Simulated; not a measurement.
# Phonons of Bi2Te3 (Tellurobismuthite, R-3m) against volume, part 2 of 3

Wanted: Grüneisen parameters and pressure coefficients of the modes of Bi2Te3 (Tellurobismuthite, R-3m).

DFT PBEsol+D3(BJ), scalar-relativistic, plane waves, PAW; PAW set soft_1.

So far: The structure; Relaxation.

**2. Relaxation (continued)**

Valence density in the ac plane of the conventional cell at fractional y = 0.000, with atoms of Te and Bi within 0.2 Å of it. It is the smooth field of the valence electrons, not physical close to the nuclei.

Values in units of 1e0 e/Å³, 24 rows by 14 columns, each cell a mean:
```
5.0 2.9 1.0 0.4 0.2 0.1 0.1 0.1 0.1 0.1 0.3 0.5 1.6 4.1
0.1 0.1 0.1 0.1 0.1 0.2 0.2 0.3 0.2 0.2 0.1 0.1 0.1 0.1
0.0 0.0 0.0 0.1 0.1 0.2 0.3 0.3 0.3 0.2 0.1 0.1 0.0 0.0
0.1 0.1 0.1 0.1 0.1 0.1 0.2 0.2 0.2 0.1 0.1 0.1 0.1 0.1
7.8 4.4 1.3 0.4 0.2 0.1 0.1 0.1 0.1 0.1 0.3 0.7 2.4 6.3
4.7 2.7 0.9 0.4 0.2 0.1 0.1 0.1 0.1 0.2 0.3 0.5 1.5 3.8
0.1 0.1 0.1 0.1 0.1 0.2 0.2 0.2 0.2 0.2 0.1 0.1 0.1 0.1
0.0 0.0 0.1 0.1 0.1 0.2 0.3 0.3 0.2 0.2 0.1 0.1 0.0 0.0
0.5 0.4 0.2 0.2 0.1 0.2 0.2 0.2 0.2 0.2 0.2 0.2 0.3 0.5
6.3 4.6 2.1 0.6 0.2 0.1 0.1 0.1 0.1 0.2 0.3 1.1 3.2 5.6
0.9 0.6 0.4 0.2 0.2 0.2 0.2 0.2 0.2 0.2 0.2 0.3 0.5 0.8
0.0 0.0 0.0 0.1 0.1 0.1 0.2 0.2 0.2 0.1 0.1 0.1 0.0 0.0
0.0 0.0 0.1 0.1 0.1 0.2 0.2 0.2 0.2 0.1 0.1 0.1 0.0 0.0
1.5 1.1 0.6 0.3 0.2 0.2 0.2 0.2 0.2 0.2 0.2 0.4 0.8 1.4
5.9 4.3 2.0 0.6 0.2 0.1 0.1 0.1 0.1 0.1 0.3 1.1 3.0 5.3
0.3 0.2 0.2 0.1 0.1 0.2 0.2 0.2 0.2 0.2 0.1 0.1 0.2 0.2
0.0 0.0 0.0 0.1 0.1 0.2 0.2 0.3 0.2 0.2 0.1 0.1 0.0 0.0
0.1 0.1 0.1 0.1 0.1 0.2 0.2 0.2 0.2 0.2 0.1 0.1 0.1 0.1
7.0 4.0 1.2 0.4 0.2 0.1 0.1 0.1 0.1 0.2 0.3 0.7 2.2 5.7
5.4 3.1 1.0 0.4 0.2 0.1 0.1 0.1 0.1 0.1 0.2 0.5 1.7 4.4
0.1 0.1 0.1 0.1 0.1 0.2 0.2 0.2 0.2 0.1 0.1 0.1 0.1 0.1
0.0 0.0 0.0 0.1 0.1 0.2 0.3 0.3 0.3 0.2 0.1 0.1 0.0 0.0
0.1 0.1 0.1 0.1 0.1 0.2 0.2 0.2 0.2 0.2 0.1 0.1 0.1 0.1
7.5 4.2 1.3 0.4 0.2 0.1 0.1 0.1 0.1 0.2 0.3 0.7 2.3 6.0
```
Columns run along a (4.3 Å), rows up along c (29.6 Å), edges of the conventional cell, whose origin can differ from the input's. Atoms in or near the plane, at fractional coordinates: Te at (0.00, 0.00), Te at (0.00, 0.21), Te at (0.00, 0.79), Bi at (0.00, 0.40), Bi at (0.00, 0.60).

In this step the volume went from 33.87 to 31.85 Å³/atom.

**3. Tight relaxation**

Phonons need small forces and stress, so the relaxation is finished with tight tolerances on 9×9×9 k points.

input.yaml reads:

```yaml
crystal:
  lattice:
    - [2.1578921151, 1.2458595935, 9.8737487345]
    - [-2.1578921151, 1.2458595935, 9.8737487345]
    - [0.0, -2.4917191871, 9.8737487345]
  atoms:
    - { symbol: Te, position: [1.0, 0.0, 0.0] }
    - { symbol: Te, position: [0.2073989951, 0.2073989951, 0.2073989951] }
    - { symbol: Te, position: [0.7926010049, 0.7926010049, 0.7926010049] }
    - { symbol: Bi, position: [0.4007287574, 0.4007287574, 0.4007287574] }
    - { symbol: Bi, position: [0.5992712426, 0.5992712426, 0.5992712426] }
kpoints:
  mp_grid: { grid: [9, 9, 9] }
hamiltonian:
  xc: pbesol
  dispersion: d3bj
  pseudopotentials: { kind: paw, paw: { folder: soft_1 }, xc_functional: pbe }
scf:
  occupations: { method: gaussian, width: 0.01 }
output:
  forces: true
  stress: true
  eigenvalues: true
relax:
  adjacent_minimum: "off"
  f_tol: 0.001
  max_steps: 60
  cell: { stress_tol: 0.01 }
```

On the command line:

```console
$ dft run input.yaml --threads 8 --pin off --max-ram 16384MiB --backend cpu --events-out ev --progress --plain --runs-dir out
```

Numbers of over 12 decimals in the logs are rounded to 6 here.

Log:

```text
[...]
Crystal: 5 atoms, lattice volume = 159.269 Å³
Basis set: ecut = 420 eV, 3129 PW (Γ), FFT grids on a1−a3, a2−a3, a3, exchange–correlation on 60×60×144 points (8 copies of the dense FFT grid, shifted against one another)
Bands: 47, of which v1, the nominal top of the filled ones, is band 39 counted from 1 (38 counted from 0)
Symmetry: 12 space group operations
[...]
cell:  # Å, volume = 159.2693 Å³
    - [2.157892, 1.245860, 9.873749]
    - [-2.157892, 1.245860, 9.873749]
    - [0.0, -2.491719, 9.873749]
  atoms:
    - { symbol: Te, position: [1.0, 1.1102230246251565e-16, 1.1102230246251565e-16] }
    - { symbol: Te, position: [0.207399, 0.207399, 0.207399] }
    - { symbol: Te, position: [0.792601, 0.792601, 0.792601] }
    - { symbol: Bi, position: [0.400729, 0.400729, 0.400729] }
    - { symbol: Bi, position: [0.599271, 0.599271, 0.599271] }
[key lines of the parts left out:]
SCF converged after 7 iterations
Free energy (F): -45197.125502 eV
Fermi energy:    10.302494 eV
P = ⅓ Tr σ = -0.0026 GPa (-0.026 kbar)
```

The job ended after 12 s (8 threads of Arm Neoverse V1, shared host; peak memory 0.91 GiB; 91 s of CPU time).

Little changed from the start: no atom moved by 0.005 Å and no cell edge by 0.1 %.

The largest force component left is 0.79 meV/Å and the pressure is -0.003 GPa, within the tolerances set. The cell now holds 31.85 Å³/atom.

**4. Zone-centre response at rest**

The force constants come from the linear response of the density to a displacement.

The modes at rest are the reference of the series.

input.yaml, as its differences from that of step 3:

```diff
@@ -20,9 +20,4 @@
 output:
-  forces: true
-  stress: true
   eigenvalues: true
-relax:
-  adjacent_minimum: "off"
-  f_tol: 0.001
-  max_steps: 60
-  cell: { stress_tol: 0.01 }
+phonons:
+  method: dfpt
```

Log:

```text
[...]
Crystal: 5 atoms, lattice volume = 159.269 Å³
Basis set: ecut = 420 eV, 3129 PW (Γ), exchange–correlation on 144×144×144 points (8 copies of the dense FFT grid, shifted against one another)
Bands: 47, of which v1, the nominal top of the filled ones, is band 39 counted from 1 (38 counted from 0)
Symmetry: 12 space group operations
k-points: 205 of 729 (irreducible under 2 space group operations, time reversal used)
[...]
SCF iter   1: F=—  HF=-45197.226912 eV  |F-HF|=—  |Δ(HF+E_count)|=         —  Δρ=1.45e-2  dr2=4.96e-1  ethr=3.10e-3  ⟨swp⟩=10.0  Hψ=43591  notcnv=0
[...]
SCF iter  11: F=-45197.125502 eV  HF=-45197.125502 eV  |F-HF|=1.46e-11  |Δ(HF+E_count)|=  1.46e-11  Δρ=3.78e-8  dr2=4.07e-12  ethr=1.00e-12  ⟨swp⟩=13.3  Hψ=52586  notcnv=0
SCF 1 converged in 11 iterations: F = -45197.125502 eV  dr2 = 4.07e-12
[...]
DFPT response loops at Γ: preconditioner auto → Resta (q_TF=auto, 2.422 Å⁻¹)  ε∞=18.3 (no band partly filled); β = 1.00, the filter's whole step (`scf.mixing.beta` (0.50) is not read by the response loops at its default; to damp them type it under 1.00, their step now; it binds the ground state too); Broyden in place of MSR1
SCF converged after 11 iterations
Free energy (F): -45197.125502 eV
[...]
Internal energy: -45197.125502 eV  (E = F + TS)
E sigma→0 (E₀):  -45197.125502 eV
Fermi energy:    10.302494 eV
[...]
--- Band table (eV; the first three rows and the last of 205) ---
  k-point 0: bands = [... 35 lower, 8.2915, 9.2271, 9.2271, 10.2127, 10.3922, 10.6592, 10.6592, 12.1869, ... 4 higher]
  k-point 1: bands = [... 35 lower, 8.6884, 8.8360, 9.2592, 9.2768, 11.2746, 11.2975, 11.6390, 12.0274, ... 4 higher]
  k-point 2: bands = [... 35 lower, 8.1257, 9.0407, 9.3032, 9.6469, 11.1750, 11.5561, 11.6616, 12.5025, ... 4 higher]
  k-point 204: bands = [... 35 lower, 8.2142, 9.2947, 9.2974, 9.9017, 10.7820, 11.0022, 11.2629, 12.3184, ... 4 higher]
--- Phonons (Γ-DFPT): 6 representative perturbations + reference, on 205 of 729 k-points (Σ response iterations 18) ---
  k mesh reduced under 2 symmetry operations, with k and −k counted as one. Each operation leaves every solved perturbation unchanged. A smaller set is not used because it would not reduce the number of displacements times k-points to solve
  ASR residual: 2.370e-4 → 0.000e0 eV/Å²; symmetrization residual: 1.032e-4 eV/Å²
  pairwise dispersion correction: d3bj (s6 = 1.0, s8 = 2.9491, a1 = 0.4466, a2_bohr = 6.1742), with the weights of each atom's references fixed at the reference crystal's, and the forces and stress that the weights' published response gives there kept as a pressure on the atom's counted neighbours (hamiltonian.dispersion)
  ASR residual per site (eV/Å²): 2.37e-4 4.57e-5 4.57e-5 9.15e-5 9.15e-5
  Γ frequencies (cm⁻¹): 0.00 0.00 0.00 45.95 45.95 70.60 77.79 77.79 103.02 103.02 108.35 117.42 117.42 132.23 144.84
  non-analytic LO–TO correction: not included (Born effective charges unavailable; polar crystals: no LO–TO splitting at Γ)
```

Wall time 6.3 min (8 threads); peak memory 4.8 GiB.

The column dr2 measures how far the density is from self-consistency, as an energy; F and HF (Harris–Foulkes) agree once it is small.

This step gave:

- sum-rule residual before enforcement: 2.37e-4 eV/Å²
- point group: -3m
- highest optical mode at the zone centre (no LO-TO term): 144.8 cm⁻¹
- lowest optical zone-centre mode: 45.95 cm⁻¹

Without the LO-TO term. Patterns of degenerate modes are one choice out of their space. Modes at Γ, with each element's share of the kinetic energy:

```csv
mode,frequency (cm⁻¹),symmetry,Te %,Bi %
1,0.0,acoustic,48,52
2,0.0,acoustic,48,52
3,0.0,acoustic,48,52
4,46.0,Eg,26,74
5,46.0,Eg,26,74
6,70.6,A1g,43,57
7,77.8,Eu,57,43
8,77.8,Eu,57,43
9,103.0,Eu,95,5
10,103.0,Eu,95,5
11,108.3,A2u,91,9
12,117.4,Eg,74,26
13,117.4,Eg,74,26
14,132.2,A2u,61,39
15,144.8,A1g,57,43
```

Displacements in mode 5 (46.0 cm⁻¹), the largest set to 1:
```
Te1  0.00  0.00  0.00
Te2 -0.77  0.07  0.00
Te3  0.77 -0.07  0.00
Bi4  1.00 -0.09  0.00
Bi5 -1.00  0.09  0.00
```

Displacements in mode 14 (132.2 cm⁻¹), the largest set to 1:
```
Te1  0.00  0.00  0.05
Te2  0.00  0.00  1.00
Te3  0.00  0.00  1.00
Bi4  0.00  0.00 -0.63
Bi5  0.00  0.00 -0.63
```

Before it was imposed, the acoustic sum rule was missed by 2.4e-4 eV/Å². Small misses are needed for a sound result but don't prove that mesh and cutoff are converged. The lowest optical mode is real, 46.0 cm⁻¹.

**5. Relaxation of a member: 1.06 times the volume at rest**

The cell is set to 1.06 times the volume at rest, and shape and atoms relax at that volume.

input.yaml, the sections that differ from step 4:

```yaml
crystal:
  lattice:
    - [2.1975715089, 1.2687685022, 10.0916309694]
    - [-2.1975715089, 1.2687685022, 10.0916309694]
    - [0.0, -2.5375370045, 10.0916309694]
  atoms:
    - { symbol: Te, position: [1.0, 0.0, 0.0] }
    - { symbol: Te, position: [0.2091699249, 0.2091699249, 0.2091699249] }
    - { symbol: Te, position: [0.7908300751, 0.7908300751, 0.7908300751] }
    - { symbol: Bi, position: [0.4001607476, 0.4001607476, 0.4001607476] }
    - { symbol: Bi, position: [0.5998392524, 0.5998392524, 0.5998392524] }
output:
  forces: true
  stress: true
  eigenvalues: true
relax:
  adjacent_minimum: "off"
  f_tol: 0.001
  max_steps: 60
  cell: { stress_tol: 0.01, fix: [volume] }
# kpoints, hamiltonian, scf: as in step 4
# phonons: removed
```

Log:

```text
[...]
Crystal: 5 atoms, lattice volume = 168.825 Å³
Basis set: ecut = 420 eV, 3327 PW (Γ), FFT grids on a1−a3, a2−a3, a3, exchange–correlation on 60×60×144 points (8 copies of the dense FFT grid, shifted against one another)
Bands: 47, of which v1, the nominal top of the filled ones, is band 39 counted from 1 (38 counted from 0)
Symmetry: 12 space group operations
[...]
cell:  # Å, volume = 168.8255 Å³
    - [2.193859, 1.266625, 10.125812]
    - [-2.193859, 1.266625, 10.125812]
    - [0, -2.533250, 10.125812]
  atoms:
    - { symbol: Te, position: [1.0, 5.551115123125783e-17, 5.551115123125783e-17] }
    - { symbol: Te, position: [0.210300, 0.210300, 0.210300] }
    - { symbol: Te, position: [0.789700, 0.789700, 0.789700] }
    - { symbol: Bi, position: [0.399723, 0.399723, 0.399723] }
    - { symbol: Bi, position: [0.600277, 0.600277, 0.600277] }
[key lines of the parts left out:]
SCF converged after 6 iterations
Free energy (F): -45197.052039 eV
Fermi energy:    9.295600 eV
P = ⅓ Tr σ = -2.2483 GPa (-22.483 kbar)
```

The job ended after 37 s (8 threads; peak memory 0.96 GiB; 4.7 min of CPU time).

Relaxation path:

```csv
step,energy less that of the first step (eV),largest force component (eV/Å),pressure (GPa),volume (Å³)
1,0.0000,0.1163,-2.58,168.83
2,-0.0022,0.0581,-2.25,168.83
3,-0.0031,0.0036,-2.29,168.83
4,-0.0032,0.0047,-2.26,168.83
5,-0.0032,0.0021,-2.25,168.83
6,-0.0032,0.0001,-2.25,168.83
7*,-0.0032,0.0001,-2.25,168.83
```

Relaxation steps marked * repeat the geometry before them on a plane-wave basis chosen anew for their cell, so energy and pressure can jump there.

Forces are held to the 12 operations that the run works with; a distortion that breaks them can't arise in this run.

```csv
"conventional cell, symmetrised",before,after,change
a (Å),4.395,4.388,-0.2 %
b (Å),4.395,4.388,-0.2 %
c (Å),30.275,30.377,+0.3 %
volume (Å³/atom),33.77,33.77,-0.0 %
```

The atoms that moved most (Å, as changes of fractional coordinates times the final cell):

```csv
atom,dx,dy,dz,length
Te2,0.000,0.000,0.034,0.034
Te3,0.000,0.000,-0.034,0.034
Bi4,0.000,0.000,-0.013,0.013
Bi5,0.000,0.000,0.013,0.013
```

The relaxed structure:

```cif
data_structure
_symmetry_space_group_name_H-M 'P 1'
_symmetry_Int_Tables_number 1
_cell_length_a 10.4379
_cell_length_b 10.4379
_cell_length_c 10.4379
_cell_angle_alpha 24.266
_cell_angle_beta 24.266
_cell_angle_gamma 24.266
_cell_volume 168.83
loop_
_atom_site_label
_atom_site_type_symbol
_atom_site_fract_x
_atom_site_fract_y
_atom_site_fract_z
_atom_site_occupancy
Te1 Te 0.00000 0.00000 0.00000 1
Te2 Te 0.21030 0.21030 0.21030 1
Te3 Te 0.78970 0.78970 0.78970 1
Bi4 Bi 0.39972 0.39972 0.39972 1
Bi5 Bi 0.60028 0.60028 0.60028 1
```

Numbers from this step:

* pressure: -2.248 GPa
* gap on the k-mesh: 0.2234 eV
* volume per atom: 33.77 Å³

The largest force component left is 0.13 meV/Å, at a pressure of -2.25 GPa.

**6. Zone-centre modes of the member: 1.06 times the volume at rest**

The zone-centre modes follow for 1.06 times the volume at rest.

input.yaml, the sections that differ from step 5:

```yaml
crystal:
  lattice:
    - [2.1938592804, 1.2666252461, 10.1258119544]
    - [-2.1938592804, 1.2666252461, 10.1258119544]
    - [0.0, -2.5332504922, 10.1258119544]
  atoms:
    - { symbol: Te, position: [1.0, 0.0, 0.0] }
    - { symbol: Te, position: [0.2102998039, 0.2102998039, 0.2102998039] }
    - { symbol: Te, position: [0.7897001961, 0.7897001961, 0.7897001961] }
    - { symbol: Bi, position: [0.3997233114, 0.3997233114, 0.3997233114] }
    - { symbol: Bi, position: [0.6002766886, 0.6002766886, 0.6002766886] }
output:
  eigenvalues: true
phonons:
  method: dfpt
# kpoints, hamiltonian, scf: as in step 5
# relax: removed
```

Log:

```text
[...]
Crystal: 5 atoms, lattice volume = 168.825 Å³
Basis set: ecut = 420 eV, 3333 PW (Γ), exchange–correlation on 144×144×144 points (8 copies of the dense FFT grid, shifted against one another)
Bands: 47, of which v1, the nominal top of the filled ones, is band 39 counted from 1 (38 counted from 0)
Symmetry: 12 space group operations
k-points: 205 of 729 (irreducible under 2 space group operations, time reversal used)
[...]
SCF iter   1: F=—  HF=-45197.178553 eV  |F-HF|=—  |Δ(HF+E_count)|=         —  Δρ=1.49e-2  dr2=5.89e-1  ethr=3.10e-3  ⟨swp⟩=10.2  Hψ=44072  notcnv=0
[...]
SCF iter  11: F=-45197.052039 eV  HF=-45197.052039 eV  |F-HF|=2.18e-11  |Δ(HF+E_count)|=  1.46e-11  Δρ=3.59e-8  dr2=3.87e-12  ethr=1.00e-12  ⟨swp⟩=13.4  Hψ=53314  notcnv=0
SCF 1 converged in 11 iterations: F = -45197.052039 eV  dr2 = 3.87e-12
[...]
SCF converged after 11 iterations
Free energy (F): -45197.052039 eV
[...]
Internal energy: -45197.052039 eV  (E = F + TS)
E sigma→0 (E₀):  -45197.052039 eV
Fermi energy:    9.295600 eV
[...]
--- Band table (eV; the first three rows and the last of 205) ---
  k-point 0: bands = [... 35 lower, 7.4861, 8.3142, 8.3142, 9.1839, 9.4073, 9.8460, 9.8460, 11.1049, ... 4 higher]
  k-point 1: bands = [... 35 lower, 7.8396, 8.0721, 8.3201, 8.3984, 10.2084, 10.3698, 10.6238, 10.9856, ... 4 higher]
  k-point 2: bands = [... 35 lower, 7.3628, 8.1926, 8.3240, 8.6827, 10.2244, 10.5849, 10.7374, 11.5324, ... 4 higher]
  k-point 204: bands = [... 35 lower, 7.3523, 8.3814, 8.4265, 8.9209, 9.7968, 10.1564, 10.3025, 11.2392, ... 4 higher]
[...]
ASR residual: 2.765e-4 → 0.000e0 eV/Å²; symmetrization residual: 9.251e-5 eV/Å²
[...]
ASR residual per site (eV/Å²): 2.76e-4 5.28e-5 5.28e-5 1.03e-5 1.03e-5
[...]
```

It took 6.5 min on 8 threads; peak memory 5.1 GiB.

Numbers from this step:

| Item | Value |
| --- | --- |
| sum-rule residual before enforcement | 2.76e-4 eV/Å² |
| highest optical mode at the zone centre (no LO-TO term) | 138.2 cm⁻¹ |
| lowest optical zone-centre mode | 40.11 cm⁻¹ |

Without the LO-TO term. Patterns of degenerate modes are one choice out of their space. The modes at Γ (shares of kinetic energy by element, %):

```csv
mode,frequency (cm⁻¹),symmetry,Te %,Bi %
1,0.0,acoustic,48,52
2,0.0,acoustic,48,52
3,0.0,acoustic,48,52
4,40.1,Eg,29,71
5,40.1,Eg,29,71
6,59.8,A1g,47,53
7,68.6,Eu,57,43
8,68.6,Eu,57,43
9,99.3,Eu,95,5
10,99.3,Eu,95,5
11,103.3,A2u,92,8
12,109.2,Eg,71,29
13,109.2,Eg,71,29
14,128.2,A2u,60,40
15,138.2,A1g,53,47
```

Without the LO-TO term the lowest optical mode is real, 40.1 cm⁻¹, and the highest lies at 138.2 cm⁻¹.

For the highest optical mode at the zone centre (no LO-TO term), step 4 gave 145 cm⁻¹; this run, with volume ratio 1.06, gives 138 cm⁻¹ (-5 %).

**7. Relaxation of a member: 0.92 times the volume at rest**

The cell is set to 0.92 times the volume at rest, and shape and atoms relax at that volume.

input.yaml, the sections that differ from step 6:

```yaml
crystal:
  lattice:
    - [2.0948966833, 1.2094891639, 9.6383820359]
    - [-2.0948966833, 1.2094891639, 9.6383820359]
    - [0.0, -2.4189783282, 9.6383820359]
  atoms:
    - { symbol: Te, position: [1.0, 0.0, 0.0] }
    - { symbol: Te, position: [0.2054756088, 0.2054756088, 0.2054756088] }
    - { symbol: Te, position: [0.7945243912, 0.7945243912, 0.7945243912] }
    - { symbol: Bi, position: [0.4011376951, 0.4011376951, 0.4011376951] }
    - { symbol: Bi, position: [0.5988623049, 0.5988623049, 0.5988623049] }
output:
  forces: true
  stress: true
  eigenvalues: true
relax:
  adjacent_minimum: "off"
  f_tol: 0.001
  max_steps: 60
  cell: { stress_tol: 0.01, fix: [volume] }
# kpoints, hamiltonian, scf: as in step 6
# phonons: removed
```

Log:

```text
[...]
Crystal: 5 atoms, lattice volume = 146.528 Å³
Basis set: ecut = 420 eV, 2823 PW (Γ), FFT grids on a1−a3, a2−a3, a3, exchange–correlation on 60×60×144 points (8 copies of the dense FFT grid, shifted against one another)
Bands: 47, of which v1, the nominal top of the filled ones, is band 39 counted from 1 (38 counted from 0)
Symmetry: 12 space group operations
[...]
cell:  # Å, volume = 146.5278 Å³
    - [2.091940, 1.207782, 9.665648]
    - [-2.091940, 1.207782, 9.665648]
    - [0, -2.415564, 9.665648]
  atoms:
    - { symbol: Te, position: [1.0, 5.551115123125783e-17, 0.0] }
    - { symbol: Te, position: [0.204956, 0.204956, 0.204956] }
    - { symbol: Te, position: [0.795044, 0.795044, 0.795044] }
    - { symbol: Bi, position: [0.401208, 0.401208, 0.401208] }
    - { symbol: Bi, position: [0.598792, 0.598792, 0.598792] }
[key lines of the parts left out:]
SCF converged after 10 iterations
Free energy (F): -45196.940918 eV
Fermi energy:    11.891102 eV
P = ⅓ Tr σ = 5.0724 GPa (50.724 kbar)
```

Wall time 24 s (8 threads); peak memory 0.88 GiB; 3.1 min of CPU time.

Step by step:

```csv
step,energy less that of the first step (eV),largest force component (eV/Å),pressure (GPa),volume (Å³)
1,0.0000,0.1262,5.28,146.53
2,-0.0001,0.1283,4.89,146.53
3,-0.0021,0.0015,5.07,146.53
4,-0.0021,0.0002,5.07,146.53
5*,-0.0021,0.0002,5.07,146.53
```

Relaxation steps marked * repeat the geometry before them on a plane-wave basis chosen anew for their cell, so energy and pressure can jump there.

Forces are held to the 12 operations that the run works with; a distortion that breaks them can't arise in this run.

```csv
"conventional cell, symmetrised",before,after,change
a (Å),4.190,4.184,-0.1 %
b (Å),4.190,4.184,-0.1 %
c (Å),28.915,28.997,+0.3 %
volume (Å³/atom),29.31,29.31,+0.0 %
```

The atoms that moved most (Å, as changes of fractional coordinates times the final cell):

```csv
atom,dx,dy,dz,length
Te3,0.000,0.000,0.015,0.015
Te2,0.000,0.000,-0.015,0.015
```

Numbers from this step:

- pressure: 5.072 GPa
- gap on the k-mesh: 0.1924 eV
- volume per atom: 29.31 Å³

The largest force component left is 0.24 meV/Å, at a pressure of 5.07 GPa.

(Continued in part 3 of 3.)

[Logs are printed without paths, hosts, clocks, repeated set-up lines and the standing remarks that a program may print on its own settings, such as how far it seeks lower states.]

[Hosts, paths, dates, database ids (printed as entryN), source tags and the programs' standing remarks are cut or masked in the printed files.]
